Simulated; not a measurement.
# Charge state −1 of Co_B in BP (F-43m), part 2 of 2

Wanted: the geometry of Co_B at charge −1 in BP (F-43m), and the states that it brings. We take a cell of 54 host atoms with 1 B taken out and 1 Co put in.

Plane-wave PAW DFT, r2SCAN; relaxation and single points of a defect supercell at fixed charge in a uniform background.

So far: Starting point; Geometry, r2SCAN.

## Step 3: Levels and charges at this geometry

Level of this step: plane-wave PAW DFT, r2SCAN; single point of a charged defect supercell on the structure relaxed with r2SCAN; PAW set soft_1.

This run also reports how far each state near the gap is spread, and the spin density at the nuclei.

File qm1_M3.point/input.yaml:

```yaml
crystal:
  checkpoint: "../qm1_M3.relax.run"
  host: checkpoint
total_charge: -1
basis:
  ecutwfc: 500
  xc_grid: 2
hamiltonian:
  xc: r2scan
  pseudopotentials: { kind: paw, paw: { folder: soft_1 } }
kpoints:
  mp_grid: { grid: [2, 2, 2], shift: [0.5, 0.5, 0.5] }
magnetization:
  spin_polarized: true
  initial_magnetization: 3
  spin_locking: { lock_magnetization: hard }
scf:
  occupations: { method: fixed }
  max_iter: 80
output:
  forces: true
  eigenvalues: true
  charged_corrections:
    epsilon: 9.31
    static_epsilon: 9.42
    defect_position: [0.666667, 0.333333, 0.666667]
  eigenstates: { localisation: true }
  populations: true
  efg: {}
  band_densities: [{ bands: [v1, v1] }, { bands: [c1, c1] }]
  write_density: true
  write_potential: true
  volumetric_format: npy
  elf: true
checkpoint:
  read: "../qm1_M3.relax.run"
  write: "../qm1_M3.point.run"
  compress: false
  write_wavefunctions: false
  write_every: 100000
```

Command:

```bash
$ dft run input.yaml --threads 4 --pin off --max-ram 7536MiB --backend cpu --events-out ev --progress --plain --runs-dir out
```

Numbers of over 12 decimals in the logs are rounded to 6 here.

The program printed:

```text
[...]
crystal.checkpoint: the structure is that of <dir>, a `relax` run, at its step 5: its result, under r2scan at a charge of -1 e; 54 atoms read, 1 with a starting moment; crystal.structure_sha256 for this input is
[...]
Crystal: 54 atoms, lattice volume = 630.129 Å³
Basis set: ecut = 500 eV, 16049 PW (Γ), exchange–correlation on 144×144×144 points (8 copies of the dense FFT grid, shifted against one another)
Bands: 171, of which v1, the nominal top of the filled ones, is band 116 counted from 1 (115 counted from 0)
Symmetry: 1 space group operations
[...]
k-points: 4 of 8 (time reversal used)
[...]
Stability of the state it starts from, as read at its close in the collinear treatment: not read, because the mixer in use, unlike msr1, does not test its closes by its own steps (another_mixer); its run was given moments
Starting moments: Σ|m| = 3 μB on 1 of 54 sites; this step starts from the density that it was given
[...]
SCF iter   1: F=—  HF=-29712.712287 eV  |F-HF|=—  |Δ(HF+E_count)|=         —  Δρ=1.58e-6 (↑1.47e-6 ↓1.58e-6)  dr2=4.06e-8  dr2_τ=1.53e-10  dr2_m=1.04e-10  M=3.000 μB ∫|m|=3.060 μB  β_m=1.20  ethr=5.57e-11  ⟨swp⟩=3.1  Hψ=3235  notcnv=0
[...]
SCF iter   2: F=-29712.712287 eV  HF=-29712.712287 eV  |F-HF|=1.65e-8  |Δ(HF+E_count)|=   1.31e-8  Δρ=1.24e-6 (↑1.15e-6 ↓1.24e-6)  dr2=2.43e-8  dr2_τ=9.14e-11  dr2_m=6.09e-11  M=3.000 μB ∫|m|=3.060 μB  ethr=1.76e-11  ⟨swp⟩=8.5  Hψ=6229  notcnv=0
SCF 1 converged in 2 iterations: F = -29712.712287 eV  dr2 = 2.43e-8
[...]
this state was not tested for a lower state beside it, because the mixer in use, unlike msr1, does not test its closes by its own steps (another_mixer; see scf.mixing.algorithm and scf.lower_state_search)
SCF converged after 2 iterations
Magnetization: 3.0000 μB (117.0000 up, 114.0000 down)
Absolute magnetization: 3.0606 μB (∫|ρ↑−ρ↓|, with the PAW one-centre terms)
[...]
Per-site moments (μB) at R_I (Å): [(0.000391872, 0.810469), (0.014782, 0.797386), (0.00030317, 0.810418), [... 51 left out ...]
Free energy (F): -29712.712287 eV
[...]
Internal energy: -29712.712287 eV  (E = F + TS)
E sigma→0 (E₀):  -29712.712287 eV
Fermi energy:    10.376007 (↑ 10.376007, ↓ 9.003440) eV
[...]
--- Forces (eV/Å), atoms counted from 1 ---
  atom   1  B     -0.00062800    -0.00079815     0.00066109
  atom   2  P      0.00265550     0.00124825    -0.00191880
  [... 19 atoms left out ...]
  atom  22  P      0.00356945    -0.00114902     0.00032941
  [... 1 atom left out ...]
  atom  24  P     -0.00278860     0.00453487     0.00045681
  [... 3 atoms left out ...]
  atom  28  P      0.00104428     0.00786717    -0.00056779
  atom  29  B     -0.00059793    -0.00191749     0.00107271
  [... 5 atoms left out ...]
  atom  35  B      0.00162524    -0.00098127     0.00103195
  [... 4 atoms left out ...]
  atom  40  P      0.00054166    -0.00037271    -0.00206624
  atom  41  B      0.00116102     0.00341306     0.00135333
  [... 3 atoms left out ...]
  atom  45  B      0.00171134     0.00171956     0.00182825
  [... 1 atom left out ...]
  atom  47  Co    -0.00092950    -0.00532942    -0.00411094
  [... 3 atoms left out ...]
  atom  51  B     -0.00161133    -0.00147296     0.00083804
  [... 3 atoms left out ...]
  max |Σ_I F_I| component: 8.53e-3 eV/Å
--- PAW observables at the nuclei: V_zz in 10²¹ V/m², potentials from the cell's mean, atoms counted from 1 ---
  [... 42 lines on atoms farther from the defect left out ...]
  atom  22  P  V_zz =    -5.892133   η = 0.0011   by run symmetry: allowed
            electrostatic potential = -1496.272397 V   contact ρ = 16083.986110 e/Å³   contact ρ_s (e/Å³): all electrons +0.303908, valence +0.281684
  [... 2 lines on atoms farther from the defect left out ...]
  atom  24  P  V_zz =    -6.242630   η = 0.0282   by run symmetry: allowed
[...]
atom  28  P  V_zz =    -6.240365   η = 0.0295   by run symmetry: allowed
[...]
atom  29  B  V_zz =    -0.228105   η = 0.5612   by run symmetry: allowed
[...]
atom  35  B  V_zz =    -0.250234   η = 0.7927   by run symmetry: allowed
[...]
atom  40  P  V_zz =    -6.242017   η = 0.0277   by run symmetry: allowed
[...]
atom  41  B  V_zz =    -0.228908   η = 0.5646   by run symmetry: allowed
[...]
atom  45  B  V_zz =    -0.228612   η = 0.5637   by run symmetry: allowed
[...]
atom  47  Co V_zz =    +0.157501   η = 0.0119   by run symmetry: allowed
[...]
atom  51  B  V_zz =    -0.250632   η = 0.7934   by run symmetry: allowed
[...]
--- Charged-cell corrections in eV (Makov–Payne, q = -1.000 e, ε = 9.310 of the electrons, 9.420 with the ions) ---
[...]
E_corr1          = +0.260537  (monopole, q²α_M/2εL)
  F Makov-Payne    = n/a  (the rows are of the electrons' constant alone; dft place-levels tells what screens the charge)
[...]
--- Band table (eV; the first three rows and the last of 8) ---
[...]
[... further k-points left out ...]
--- Löwdin populations: 54 sites ---
  site symbol       q [e]    m [muB]
     0      B      3.6431     0.0008
     1      P      4.2906     0.0282
  [... 19 atoms left out ...]
    21      P      4.6275     0.1998
  [... 1 atom left out ...]
    23      P      4.6341     0.1977
  [... 3 atoms left out ...]
    27      P      4.6340     0.1977
    28      B      3.6628     0.0189
  [... 5 atoms left out ...]
    34      B      3.6626     0.0180
  [... 4 atoms left out ...]
    39      P      4.6341     0.1978
    40      B      3.6630     0.0188
  [... 3 atoms left out ...]
    44      B      3.6629     0.0188
  [... 1 atom left out ...]
    46     Co     16.3970     1.5789
  [... 3 atoms left out ...]
    50      B      3.6627     0.0179
  [... 3 atoms left out ...]
  spilling = 0.008929 (of n_electrons = 231.000000)
--- Band densities, each state counted as filled ---
  window                                       electrons  max residual (eV)  cut levels
  bands: [v1, v1]                    1.000000 + 1.000000             7.3e-5           2
  bands: [c1, c1]                    1.000000 + 1.000000             5.7e-5           2
```

Run time: 68 s. Hardware: 4 threads of Arm Neoverse V1, shared host; peak memory 3.1 GiB.

From eigenstates.tsv, first k-point; energies on the run's zero. The participation number counts the atoms that a state is spread over, of 54; bands count from 0.

```csv
spin,band,energy (eV),occupation,participation,largest share on,share
down,108,8.194,1.00,23.4,Co47,0.17
down,109,8.347,1.00,38.3,Co47,0.10
down,110,8.735,1.00,2.3,Co47,0.65
down,111,8.735,1.00,2.3,Co47,0.65
down,112,9.003,1.00,40.5,Co47,0.09
down,113,9.003,1.00,40.5,Co47,0.09
down,114,10.944,0.00,6.5,Co47,0.37
down,115,11.310,0.00,50.5,Co47,0.03
down,116,11.311,0.00,50.5,P18,0.03
down,117,11.392,0.00,42.3,Co47,0.08
down,118,11.483,0.00,8.7,Co47,0.31
up,111,8.187,1.00,18.5,Co47,0.19
up,112,8.816,1.00,43.7,Co47,0.05
up,113,8.816,1.00,43.7,Co47,0.05
up,114,9.784,1.00,7.5,Co47,0.29
up,115,10.376,1.00,9.0,Co47,0.25
up,116,10.376,1.00,9.0,Co47,0.25
up,117,11.292,0.00,51.4,P50,0.03
up,118,11.292,0.00,51.4,P18,0.03
up,119,11.297,0.00,50.8,P14,0.03
up,120,11.564,0.00,46.1,P6,0.03
up,121,11.564,0.00,46.1,P10,0.03
```

Under r2SCAN at the first k-point of a 2×2×2 shifted mesh, the highest filled state is spin up, spread over 9 of 54 atoms, and the lowest empty one, 0.57 eV above it, is spin down, spread over 6 of 54 atoms.

Valence electrons by atom (Löwdin), nearest atoms first, with the excess over far atoms of the same element, which can also hold differences between inequivalent host sites (the log counts sites from 0):

| atom | distance from the centre (Å) | electrons | excess |
| --- | --- | --- | --- |
| Co47 | 0.01 | 16.397 | - |
| P22 | 2.08 | 4.628 | 0.324 |
| P28 | 2.08 | 4.634 | 0.331 |
| P40 | 2.09 | 4.634 | 0.331 |
| P24 | 2.10 | 4.634 | 0.331 |
| B45 | 3.22 | 3.663 | 0.020 |
| B29 | 3.22 | 3.663 | 0.019 |
| B51 | 3.22 | 3.663 | 0.019 |

The largest moments in the atoms' spheres: Co47 1.47, P22 0.05, P40 0.05, P28 0.05, P24 0.05, P4 0.02 μB.

Isotropic hyperfine couplings from the contact spin densities (Fermi contact term with core polarisation, no dipolar part), the largest:

```csv
atom,isotope,distance from the centre (Å),contact spin density (e/Å³),A (MHz)
P4,31P,4.93,0.403,36.1
P34,31P,4.94,0.403,36.1
P20,31P,4.93,0.403,36.1
P2,31P,4.94,0.377,33.7
P16,31P,4.94,0.377,33.7
P32,31P,4.93,0.376,33.7
P22,31P,2.08,0.304,27.2
P24,31P,2.10,0.288,25.8
P28,31P,2.08,0.288,25.7
P40,31P,2.09,0.287,25.7
```

Spin density in the ac plane at fractional y = 0.333, through the centre, with atoms of B and Co within 0.45 Å of it.

Ten even steps from '_' (0.0 e/Å³) to '@' (3.4 e/Å³), each cell a mean:
```
______________________________________________________
______________________________________________________
______________________________________________________
______________________________________________________
______________________________________________________
______________________________________________________
________________________________..--::________________
________________________________..##@@--______________
__________________________________::##==______________
____________________________________....______________
______________________________________________________
______________________________________________________
______________________________________________________
______________________________________________________
______________________________________________________
______________________________________________________
______________________________________________________
______________________________________________________
______________________________________________________
______________________________________________________
______________________________________________________
______________________________________________________
______________________________________________________
______________________________________________________
```
Columns run along a (9.6 Å), rows up along c (9.6 Å). Atoms in or near the plane, at fractional coordinates: B at (0.00, 0.00), B at (0.00, 0.33), B at (0.00, 0.67), B at (0.33, 0.00), B at (0.33, 0.33), B at (0.33, 0.67), B at (0.67, 0.00), B at (0.67, 0.33), Co at (0.67, 0.67).

Electrostatic potential energy in the ac plane at fractional y = 0.333, through the centre, with atoms of B and Co within 0.45 Å of it. With pseudopotentials it is smooth inside the atoms' cores, unlike the true potential.

Ten even steps from '0' (-33 eV) to '9' (12 eV), each cell a mean:
```
015877773016876773016877772
557863467657863477657863467
889873147899974358999873147
999986447999998668999986447
999999878999999888999999878
899999877899999744699999877
379999841379999600048999841
027999840028999710005999850
015876762016888840002788873
546863467547865675213775567
888873147888863368877885347
899986447999986458999997546
899999878999998778999999877
899999877899999877899999877
379999841379999842379999852
027999840027999840037999850
005877773006877772016877773
546863467547863467547863467
888873147889873147888873247
999986447999986447999986447
999999778999999878999999878
899999877899999877899999877
379999831379999841379999841
027999840027888840027999840
```
Columns run along a (9.6 Å; values clipped at the 3rd and 97th percentile), rows up along c (9.6 Å). Atoms in or near the plane, at fractional coordinates: B at (0.00, 0.00), B at (0.00, 0.33), B at (0.00, 0.67), B at (0.33, 0.00), B at (0.33, 0.33), B at (0.33, 0.67), B at (0.67, 0.00), B at (0.67, 0.33), Co at (0.67, 0.67).

ELF in the ac plane at fractional y = 0.333, through the centre, with atoms of B and Co within 0.45 Å of it. It is the smooth field of the valence electrons, not physical close to the nuclei.

Ten even steps from '0' (0.03) to '9' (0.89), each cell a mean:
```
038987995139976896138987996
658996799658985699658996799
755886578745777678645886578
532357787521358887521367787
620026999620025666420026999
731003799730011222211003799
444223554443221134321223554
037656750036554236742355651
128987995138877634652477896
648996799658987863232488799
755786578756875686311388568
642357787522466677521267767
630026999620036898520025898
841003799730014799630003689
453213554443213554443213554
036656751037655750037656751
128987995138987995138987996
658996799648996799658996799
756886478755886478755886578
532367787531357787532357787
620026999620026999620026999
731004799731013799741003799
443213553454324543453213554
037656750037756850037656750
```
Columns run along a (9.6 Å), rows up along c (9.6 Å). Atoms in or near the plane, at fractional coordinates: B at (0.00, 0.00), B at (0.00, 0.33), B at (0.00, 0.67), B at (0.33, 0.00), B at (0.33, 0.33), B at (0.33, 0.67), B at (0.67, 0.00), B at (0.67, 0.33), Co at (0.67, 0.67).

From the caveats of place-levels on the r2SCAN run of this state at a 2×2×2 shifted mesh, each cut to its opening words:

- charge −1 (3 μB): it parts from the run at its places by a charge that spreads by about 1.4 Å along one vector (1.4 Å or more is wide), by its potential at epsilon 9.31, taken [...]
- charge −1 (3 μB): its alignment with the host at atomic sites is doubtful: the mean over the far sites moves by +0.1394 eV from their farther parts to their nearer, more than [...]
- charge −1 (3 μB): flagged: stability check not made

## Step 4: Outcome

- charge: −1
- total moment: 3.00 μB, locked in the input
- energy gained in the first finished relaxation of this state as set up: 2.14 eV, from the randomly displaced start
- largest displacement from the ideal sites: 0.13 Å
- neighbours of Co47: P 2.09, P 2.09, P 2.09, P 2.09, B 3.23, B 3.23, B 3.23, B 3.23, B 3.23, B 3.23, B 3.23, B 3.23, B 3.23, B 3.23 Å
- correction by place-levels, image charge and alignment (r2SCAN): 0.04 eV
- move of Co47 off its site: 0.01 Å
- highest filled state at the first k-point: spin up, spread over 9 of 54 atoms
- lowest empty state at the first k-point: 0.57 eV above it, spin down, spread over 6 of 54 atoms
- largest moment in an atom's sphere: 1.47 μB on Co47
- largest contact hyperfine coupling: 36 MHz (31P, P4)

In words: At charge −1 the cell relaxes by 2.14 eV from its start (a figure that depends in part on that start) in its first finished relaxation; after the last one (r2SCAN) atoms stand up to 0.13 Å from the ideal sites; at the first k-point the highest filled state is spread over 9 of 54 atoms and the lowest empty one lies 0.57 eV above it. place-levels (r2SCAN) holds charge −1 at 3 μB, and puts (0/−1) at 0.98 eV and (−1/−2) at 1.41 eV (with band filling) above the valence top, with a gap of 1.41 eV. The energy fell by 2.144 eV from the randomly displaced start; against the sites as typed, P22 ends farthest off, by 0.13 Å, once the mean shift is taken out. Against a neutral run at the same places, place-levels reads the difference in charge as wide (1.39 Å where it is widest against the cell, wide from 1.36 Å); the carrier so read can be that of either run. Limits: r2SCAN makes the gap too small and tends to spread out bound carriers.

[Logs are printed without paths, hosts, clocks, repeated set-up lines and the standing remarks that a program may print on its own settings, such as how far it seeks lower states.]

[Hosts, paths, dates, database ids (printed as entryN), source tags and the programs' standing remarks are cut or masked in the printed files.]

[A defect's name tells the site on which it was built; relaxed atoms can leave that site.]

[For some hosts the program warned that the k-mesh of the response run may be too coarse for force constants and the static dielectric constant; such warnings are not shown here.]
